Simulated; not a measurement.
# BN under biaxial strain, [111] free

How do the gap, the valleys and the masses of BN change in a film strained to its substrate, grown along [111]? The cell was relaxed beforehand at this level; its volume lies 1.4 % under that of the starting entry.

Method: DFT r2SCAN, scalar-relativistic, plane waves, PAW; PAW set soft_1.

### 1. The starting structure

It takes space group F-43m (No. 216, cubic). Conventional cell: a = 3.609 Å, b = 3.609 Å, c = 3.609 Å, α = 90.00°, β = 90.00°, γ = 90.00°. Nearest to B lie 4 N at 1.56 Å. Nearest to N lie 4 B at 1.56 Å. Farther neighbours and most contacts between anions are not listed.

### 2. Tight relaxation

The runs that follow take small differences, which need a base closer to rest than an ordinary relaxation gives.

input.yaml reads:

```yaml
crystal:
  lattice:
    - [0.0, 1.8043631412, 1.8043631412]
    - [1.8043631412, 0.0, 1.8043631412]
    - [1.8043631412, 1.8043631412, 0.0]
  atoms:
    - { symbol: B, position: [0.0, 0.0, 0.0] }
    - { symbol: "N", position: [0.25, 0.25, 0.25] }
kpoints:
  mp_grid: { grid: [8, 8, 8] }
hamiltonian:
  xc: r2scan
  pseudopotentials: { kind: paw, paw: { folder: soft_1 } }
scf:
  occupations: { method: fixed }
output:
  forces: true
  stress: true
  eigenvalues: true
relax:
  adjacent_minimum: "off"
  f_tol: 0.001
  max_steps: 60
  cell: { stress_tol: 0.01 }
```

Run with:

```console
$ dft run input.yaml --threads 4 --pin off --max-ram 9216MiB --backend cpu --events-out ev --progress --plain --runs-dir out
```

Numbers of over 12 decimals in the logs are rounded to 6 here.

Log:

```text
Engine: dft, x86_64-unknown-linux-gnu
Pseudopotentials: kind: paw
Pseudopotential: B, paw, valence charge 3, recommended cutoff 500 eV (meta_gga), soft_1/B.paw
Pseudopotential: N, paw, valence charge 5, recommended cutoff 500 eV (meta_gga), soft_1/N.paw
Functional definition: r2SCAN
  parameter k0 = 0.174
  parameter k1 = 0.065
  parameter a1 = 4.9479
  exchange = r2scan_x(k0 = k0, k1 = k1, a1 = a1)
[...]
--- Relaxed structure (3 steps of the walk, 3 accepted, 1 SCFs on fresh bases) ---
  F+E_penalty+E_count = -544.00923922 eV   max|allowed force component| = 1.501e-16 eV/Å   (the final SCF, on the basis selected at the relaxed cell)
  cell:  # Å, volume = 11.7504 Å³
    - [0, 1.804433, 1.804433]
    - [1.804433, 0, 1.804433]
    - [1.804433, 1.804433, 0]
  atoms:
    - { symbol: B, position: [0, 0, 0] }
    - { symbol: N, position: [0.25, 0.25, 0.25] }
[key lines of the parts left out:]
SCF converged after 4 iterations
Free energy (F): -544.009239 eV
Fermi energy:    11.080307 eV
P = ⅓ Tr σ = 0.0004 GPa (0.004 kbar)
```

Wall time 1.1 s (4 threads of Intel Xeon Platinum 8375C at 2.90GHz (Ice Lake), shared host); peak memory 0.41 GiB.

Little changed from the start: no atom moved by 0.005 Å and no cell edge by 0.1 %.

A gap read on the k-mesh alone can miss the band edges.

This step gave:

| Item | Value |
| --- | --- |
| free energy | -544.0092 eV |
| pressure | 3.57e-4 GPa |
| energy per atom | -272.0046 eV |
| volume per atom | 5.875 Å³/atom |
| VBM k | 0, 0, 0 |
| CBM k | 0, -0.5, -0.5 |
| gap on the ground-state mesh | 4.994 eV |
| direct gap on the ground-state mesh | 9.581 eV |

### 3. Cell, strain +0 %

A single point: the atoms stay put, and the electrons are solved self-consistently.

The unstrained member of the series.

input.yaml, the sections that differ from step 2:

```yaml
crystal:
  lattice:
    - [0.0, 1.8044334632, 1.8044334632]
    - [1.8044334632, 0.0, 1.8044334632]
    - [1.8044334632, 1.8044334632, 0.0]
  atoms:
    - { symbol: B, position: [0.0, 0.0, 0.0] }
    - { symbol: "N", position: [0.25, 0.25, 0.25] }
scf:
  occupations: { method: gaussian, width: 0.02 }
# kpoints, hamiltonian, output: as in step 2
# relax: removed
```

Log:

```text
[...]
Crystal: 2 atoms, lattice volume = 11.750 Å³
Basis set: ecut = 500 eV, 307 PW (Γ), exchange–correlation on 80×80×80 points (64 copies of the dense FFT grid, shifted against one another)
Bands: 8, of which v1, the nominal top of the filled ones, is band 4 counted from 1 (3 counted from 0)
Symmetry: 24 space group operations
[...]
k-points: 29 of 512 (time reversal used)
[...]
Free energy (F): -544.009239 eV
[...]
Internal energy: -544.009239 eV  (E = F + TS)
E sigma→0 (E₀):  -544.009239 eV
Fermi energy:    13.577454 eV
[...]
--- Stress (GPa, compression-positive) ---
        0.000685       0.000000      -0.000000
       -0.000000       0.000685       0.000000
       -0.000000       0.000000       0.000685
  P = ⅓ Tr σ = 0.0007 GPa (0.007 kbar)
--- Band table (eV; the first three rows and the last of 29) ---
[...]
[key lines of the parts left out:]
SCF converged after 7 iterations
```

The job ended after 0.39 s (4 threads; peak memory 0.39 GiB; 1.1 s of CPU time).

The pressure is 0.00 GPa.

The run ends at a pressure of 0.00 GPa.

### 4. Band edges, strain +0 %

The curvature is taken from levels at small steps around each extremum, in 13 directions and at two step lengths.

input.yaml, the sections that differ from step 3:

```yaml
scf:
  occupations: { method: gaussian, width: 0.01 }
  n_extra_bands: 8
output:
  eigenvalues: true
  eigenstates:
    kpoints:
      - [0.0, -0.5, -0.5]
      - [0.0, -0.497702524, -0.497702524]
      - [0.002297476, -0.5, -0.497702524]
      - [0.002297476, -0.497702524, -0.5]
      - [0.001624561, -0.498375439, -0.496750878]
      - [-0.001624561, -0.498375439, -0.5]
      - [0.001624561, -0.496750878, -0.498375439]
      - [-0.001624561, -0.5, -0.498375439]
      [... 98 more points cut here ...]
checkpoint:
  read: start.run
  write: ck
  compress: false
  write_wavefunctions: false
  write_every: 100000
# crystal, kpoints, hamiltonian: as in step 3
```

Log:

```text
[...]
Crystal: 2 atoms, lattice volume = 11.750 Å³
Basis set: ecut = 500 eV, 307 PW (Γ), exchange–correlation on 80×80×80 points (64 copies of the dense FFT grid, shifted against one another)
Bands: 12, of which v1, the nominal top of the filled ones, is band 4 counted from 1 (3 counted from 0)
Symmetry: 24 space group operations
[...]
k-points: 29 of 512 (time reversal used)
[...]
Fermi energy:    13.577430 eV
[...]
--- Band table (eV; the first three rows and the last of 29) ---
  k-point 0: bands = [-10.2707, 11.0803, 11.0803, 11.0803, 20.6611, 20.6611, 20.6611, 22.1797, ... 4 higher]
  k-point 1: bands = [-9.8771, 9.1149, 10.6866, 10.6866, 21.0344, 21.2623, 21.2623, 23.4499, ... 4 higher]
  k-point 2: bands = [-8.7373, 5.3425, 9.9078, 9.9078, 21.4608, 22.2573, 22.2573, 25.6846, ... 4 higher]
  k-point 28: bands = [-4.2345, 3.0877, 3.8399, 4.3708, 21.4494, 25.3939, 26.5870, 26.7248, ... 4 higher]
[key lines of the parts left out:]
SCF converged after 2 iterations
Free energy (F): -544.009239 eV
```

The job ended after 0.59 s (4 threads; peak memory 0.37 GiB).

Principal masses from central differences at 0.008 and 0.03 1/Å; none where several bands meet, where no mass tensor could be fitted or where the gap at the point is too small for a parabola. Band extrema:

```csv
band,point,k1,k2,k3,valleys in the zone,degeneracy,E - E_VBM (eV),direct gap there (eV),m1 (m_e),m2 (m_e),m3 (m_e),DOS mass of one valley (m_e),conductivity mass (m_e),non-parabolicity (1/eV)
conduction,X,0,-0.5,-0.5,3,1,4.994,10.11,0.291,0.291,0.871,0.42,0.375,-
valence,Γ,0,0,0,1,3,0,9.581,-,-,-,-,-,-
```

The gap is 4.994 eV.

### 5. Cell, strain -0.5 %

The strain in the plane is imposed. The free axis is adjusted in a few runs until its stress vanishes, with the ions relaxed where symmetry leaves them free; the last run is shown.

input.yaml, the sections that differ from step 4:

```yaml
crystal:
  lattice:
    - [0.006964827, 1.8023761229, 1.8023761229]
    - [1.8023761229, 0.006964827, 1.8023761229]
    - [1.8023761229, 1.8023761229, 0.006964827]
  atoms:
    - { symbol: B, position: [0.0, 0.0, 0.0] }
    - { symbol: "N", position: [0.25, 0.25, 0.25] }
scf:
  occupations: { method: gaussian, width: 0.02 }
output:
  forces: true
  stress: true
  eigenvalues: true
relax:
  adjacent_minimum: "off"
  f_tol: 0.001
  max_steps: 60
# kpoints, hamiltonian: as in step 4
# checkpoint: removed
```

Log:

```text
[...]
P = ⅓ Tr σ = 3.6874 GPa (36.874 kbar)
--- Band table (eV; the first three rows and the last of 65) ---
[...]
--- Relaxed structure (3 steps of the walk, 3 accepted, 0 SCFs on fresh bases) ---
  F+E_penalty+E_count = -544.00723895 eV   max|allowed force component| = 3.106e-6 eV/Å
  atoms:
    - { symbol: B, position: [1.9871440283355835e-5, 1.9871440283355828e-5, 1.9871440283355838e-5] }
    - { symbol: N, position: [0.249980, 0.249980, 0.249980] }
[key lines of the parts left out:]
SCF converged after 2 iterations
Free energy (F): -544.007239 eV
Fermi energy:    13.737178 eV
```

Elapsed: 1.8 s, on 4 threads; peak memory 0.42 GiB; 5.9 s of CPU time.

No atom moved by 0.005 Å in the relaxation.

With a free strain of +0.08 %, built into this cell, the stress on the free axis is gone.

### 6. Band edges, strain -0.5 %

input.yaml reads:

```yaml
crystal:
  lattice:
    - [0.006964827, 1.8023761229, 1.8023761229]
    - [1.8023761229, 0.006964827, 1.8023761229]
    - [1.8023761229, 1.8023761229, 0.006964827]
  atoms:
    - { symbol: B, position: [1.98714e-05, 1.98714e-05, 1.98714e-05] }
    - { symbol: "N", position: [0.2499801286, 0.2499801286, 0.2499801286] }
kpoints:
  mp_grid: { grid: [8, 8, 8] }
hamiltonian:
  xc: r2scan
  pseudopotentials: { kind: paw, paw: { folder: soft_1 } }
scf:
  occupations: { method: gaussian, width: 0.01 }
  n_extra_bands: 8
output:
  eigenvalues: true
  eigenstates:
    kpoints:
      - [0.0, 0.5, 0.5]
      - [8.868e-06, 0.502294857, 0.502294857]
      - [0.002294857, 0.500008868, 0.502294857]
      - [0.002294857, 0.502294857, 0.500008868]
      - [0.001628979, 0.501628979, 0.503245417]
      - [-0.001616438, 0.501616438, 0.5]
      - [0.001628979, 0.503245417, 0.501628979]
      - [-0.001616438, 0.5, 0.501616438]
      [... 98 more points cut here ...]
checkpoint:
  read: start.run
  write: ck
  compress: false
  write_wavefunctions: false
  write_every: 100000
```

Log:

```text
[...]
Crystal: 2 atoms, lattice volume = 11.642 Å³
Basis set: ecut = 500 eV, 289 PW (Γ), exchange–correlation on 80×80×80 points (64 copies of the dense FFT grid, shifted against one another)
Bands: 12, of which v1, the nominal top of the filled ones, is band 4 counted from 1 (3 counted from 0)
Symmetry: 6 space group operations
[...]
k-points: 65 of 512 (time reversal used)
[...]
Fermi energy:    13.737191 eV
[...]
--- Band table (eV; the first three rows and the last of 65) ---
  k-point 0: bands = [-10.2290, 11.2104, 11.2395, 11.2395, 20.7398, 20.9096, 20.9096, 22.5012, ... 4 higher]
  k-point 1: bands = [-9.8312, 9.2665, 10.8153, 10.8362, 21.2042, 21.4182, 21.5190, 23.7801, ... 4 higher]
  k-point 2: bands = [-8.6786, 5.4709, 10.0302, 10.0396, 21.6711, 22.4019, 22.5183, 25.9925, ... 4 higher]
  k-point 64: bands = [-5.9186, 0.0044, 9.2350, 9.2350, 22.2995, 22.8568, 22.8568, 27.7878, ... 4 higher]
[key lines of the parts left out:]
SCF converged after 2 iterations
Free energy (F): -544.007239 eV
```

Wall time 0.86 s (4 threads); peak memory 0.39 GiB.

Principal masses from central differences at 0.008 and 0.03 1/Å; none where several bands meet, where no mass tensor could be fitted or where the gap at the point is too small for a parabola. Band extrema:

```csv
band,point,k1,k2,k3,valleys in the zone,degeneracy,E - E_VBM (eV),direct gap there (eV),m1 (m_e),m2 (m_e),m3 (m_e),DOS mass of one valley (m_e),conductivity mass (m_e),non-parabolicity (1/eV)
conduction,X,0,0.5,0.5,3,1,4.995,10.13,0.285,0.297,0.867,0.419,0.374,-
valence,Γ,0,0,0,1,2,0,9.5,-,-,-,-,-,-
```

The gap is 4.995 eV, +1 meV against the first member of the series.

### 7. Cell, strain +0.5 %

input.yaml, the sections that differ from step 6:

```yaml
crystal:
  lattice:
    - [-0.006964827, 1.8064908035, 1.8064908035]
    - [1.8064908035, -0.006964827, 1.8064908035]
    - [1.8064908035, 1.8064908035, -0.006964827]
  atoms:
    - { symbol: B, position: [0.0, 0.0, 0.0] }
    - { symbol: "N", position: [0.25, 0.25, 0.25] }
scf:
  occupations: { method: gaussian, width: 0.02 }
output:
  forces: true
  stress: true
  eigenvalues: true
relax:
  adjacent_minimum: "off"
  f_tol: 0.001
  max_steps: 60
# kpoints, hamiltonian: as in step 6
# checkpoint: removed
```

Log:

```text
[...]
Crystal: 2 atoms, lattice volume = 11.859 Å³
Basis set: ecut = 500 eV, 307 PW (Γ), exchange–correlation on 80×80×80 points (64 copies of the dense FFT grid, shifted against one another)
Bands: 8, of which v1, the nominal top of the filled ones, is band 4 counted from 1 (3 counted from 0)
Symmetry: 6 space group operations
[...]
1.760843      -3.515796       1.760843
        1.760843       1.760843      -3.515796
  P = ⅓ Tr σ = -3.5158 GPa (-35.158 kbar)
--- Band table (eV; the first three rows and the last of 65) ---
[...]
--- Relaxed structure (3 steps of the walk, 3 accepted, 0 SCFs on fresh bases) ---
  F+E_penalty+E_count = -544.00729355 eV   max|allowed force component| = 1.715e-6 eV/Å
  atoms:
[...]
- { symbol: N, position: [0.250011, 0.250011, 0.250011] }
[key lines of the parts left out:]
SCF converged after 2 iterations
Free energy (F): -544.007294 eV
Fermi energy:    13.431542 eV
```

Wall time 1.6 s (4 threads); peak memory 0.42 GiB; 5.1 s of CPU time.

No atom moved by 0.005 Å in the relaxation.

With a free strain of -0.08 %, built into this cell, the stress on the free axis is gone.

### 8. Band edges, strain +0.5 %

input.yaml reads:

```yaml
crystal:
  lattice:
    - [-0.006964827, 1.8064908035, 1.8064908035]
    - [1.8064908035, -0.006964827, 1.8064908035]
    - [1.8064908035, 1.8064908035, -0.006964827]
  atoms:
    - { symbol: B, position: [-1.14488e-05, -1.14488e-05, -1.14488e-05] }
    - { symbol: "N", position: [0.2500114488, 0.2500114488, 0.2500114488] }
kpoints:
  mp_grid: { grid: [8, 8, 8] }
hamiltonian:
  xc: r2scan
  pseudopotentials: { kind: paw, paw: { folder: soft_1 } }
scf:
  occupations: { method: gaussian, width: 0.01 }
  n_extra_bands: 8
output:
  eigenvalues: true
  eigenstates:
    kpoints:
      - [0.0, 0.5, 0.5]
      - [-8.868e-06, 0.502300096, 0.502300096]
      - [0.002300096, 0.499991132, 0.502300096]
      - [0.002300096, 0.502300096, 0.499991132]
      - [0.001620143, 0.501620143, 0.503252826]
      - [-0.001632684, 0.501632684, 0.5]
      - [0.001620143, 0.503252826, 0.501620143]
      - [-0.001632684, 0.5, 0.501632684]
      [... 98 more points cut here ...]
checkpoint:
  read: start.run
  write: ck
  compress: false
  write_wavefunctions: false
  write_every: 100000
```

Log:

```text
[...]
Crystal: 2 atoms, lattice volume = 11.859 Å³
Basis set: ecut = 500 eV, 307 PW (Γ), exchange–correlation on 80×80×80 points (64 copies of the dense FFT grid, shifted against one another)
Bands: 12, of which v1, the nominal top of the filled ones, is band 4 counted from 1 (3 counted from 0)
Symmetry: 6 space group operations
[...]
k-points: 65 of 512 (time reversal used)
[...]
Fermi energy:    13.431576 eV
[...]
--- Band table (eV; the first three rows and the last of 65) ---
  k-point 0: bands = [-10.3121, 10.9247, 10.9247, 10.9489, 20.4158, 20.4158, 20.5571, 21.8901, ... 4 higher]
  k-point 1: bands = [-9.9225, 8.9657, 10.5402, 10.5572, 20.8059, 21.0088, 21.1592, 23.1356, ... 4 higher]
  k-point 2: bands = [-8.7955, 5.2161, 9.7791, 9.7851, 21.2364, 21.9987, 22.1279, 25.3846, ... 4 higher]
  k-point 64: bands = [-5.9890, -0.0913, 8.8814, 8.8814, 21.5292, 22.3639, 22.3639, 27.3109, ... 4 higher]
[key lines of the parts left out:]
SCF converged after 2 iterations
Free energy (F): -544.007294 eV
```

Elapsed: 0.74 s, on 4 threads; peak memory 0.38 GiB; 2.4 s of CPU time.

Principal masses from central differences at 0.008 and 0.03 1/Å; none where several bands meet, where no mass tensor could be fitted or where the gap at the point is too small for a parabola; none for the valence maximum, since another band lies close below it and the curvature changes within a few kT or between the two step lengths. Band extrema:

```csv
band,point,k1,k2,k3,valleys in the zone,degeneracy,E - E_VBM (eV),direct gap there (eV),m1 (m_e),m2 (m_e),m3 (m_e),DOS mass of one valley (m_e),conductivity mass (m_e),non-parabolicity (1/eV)
conduction,X,0,0.5,0.5,3,1,4.965,10.02,0.286,0.298,0.875,0.421,0.375,-
valence,Γ,0,0,0,1,1,0,9.467,-,-,-,-,-,-
```

The gap is 4.965 eV, -29 meV against the first member of the series.

### 9. Cell, strain -1 %

input.yaml, the sections that differ from step 8:

```yaml
crystal:
  lattice:
    - [0.013929654, 1.8003187826, 1.8003187826]
    - [1.8003187826, 0.013929654, 1.8003187826]
    - [1.8003187826, 1.8003187826, 0.013929654]
  atoms:
    - { symbol: B, position: [0.0, 0.0, 0.0] }
    - { symbol: "N", position: [0.25, 0.25, 0.25] }
scf:
  occupations: { method: gaussian, width: 0.02 }
output:
  forces: true
  stress: true
  eigenvalues: true
relax:
  adjacent_minimum: "off"
  f_tol: 0.001
  max_steps: 60
# kpoints, hamiltonian: as in step 8
# checkpoint: removed
```

Log:

```text
[...]
Crystal: 2 atoms, lattice volume = 11.535 Å³
Basis set: ecut = 500 eV, 289 PW (Γ), exchange–correlation on 80×80×80 points (64 copies of the dense FFT grid, shifted against one another)
Bands: 8, of which v1, the nominal top of the filled ones, is band 4 counted from 1 (3 counted from 0)
Symmetry: 6 space group operations
[...]
-3.778849       7.554957      -3.778849
       -3.778849      -3.778849       7.554957
  P = ⅓ Tr σ = 7.5550 GPa (75.550 kbar)
--- Band table (eV; the first three rows and the last of 65) ---
[...]
--- Relaxed structure (3 steps of the walk, 3 accepted, 0 SCFs on fresh bases) ---
  F+E_penalty+E_count = -544.00111199 eV   max|allowed force component| = 2.924e-6 eV/Å
  atoms:
[...]
- { symbol: N, position: [0.249951, 0.249951, 0.249951] }
[key lines of the parts left out:]
SCF converged after 2 iterations
Free energy (F): -544.001112 eV
Fermi energy:    13.898681 eV
```

The job ended after 1.8 s (4 threads; peak memory 0.42 GiB).

Hardly anything moved in the relaxation; the energy changed by under 0.2 meV an atom.

With a free strain of +0.16 %, built into this cell, the stress on the free axis is gone.

(Part 1 of 3 ends here.)

[Launcher and loader lines and one remark on files are left out of these logs.]

[Logs are printed without paths, hosts, clocks, repeated set-up lines and the standing remarks that a program may print on its own settings, such as how far it seeks lower states.]

[Hosts, paths, dates, database ids (printed as entryN), source tags and the programs' standing remarks are cut or masked in the printed files.]
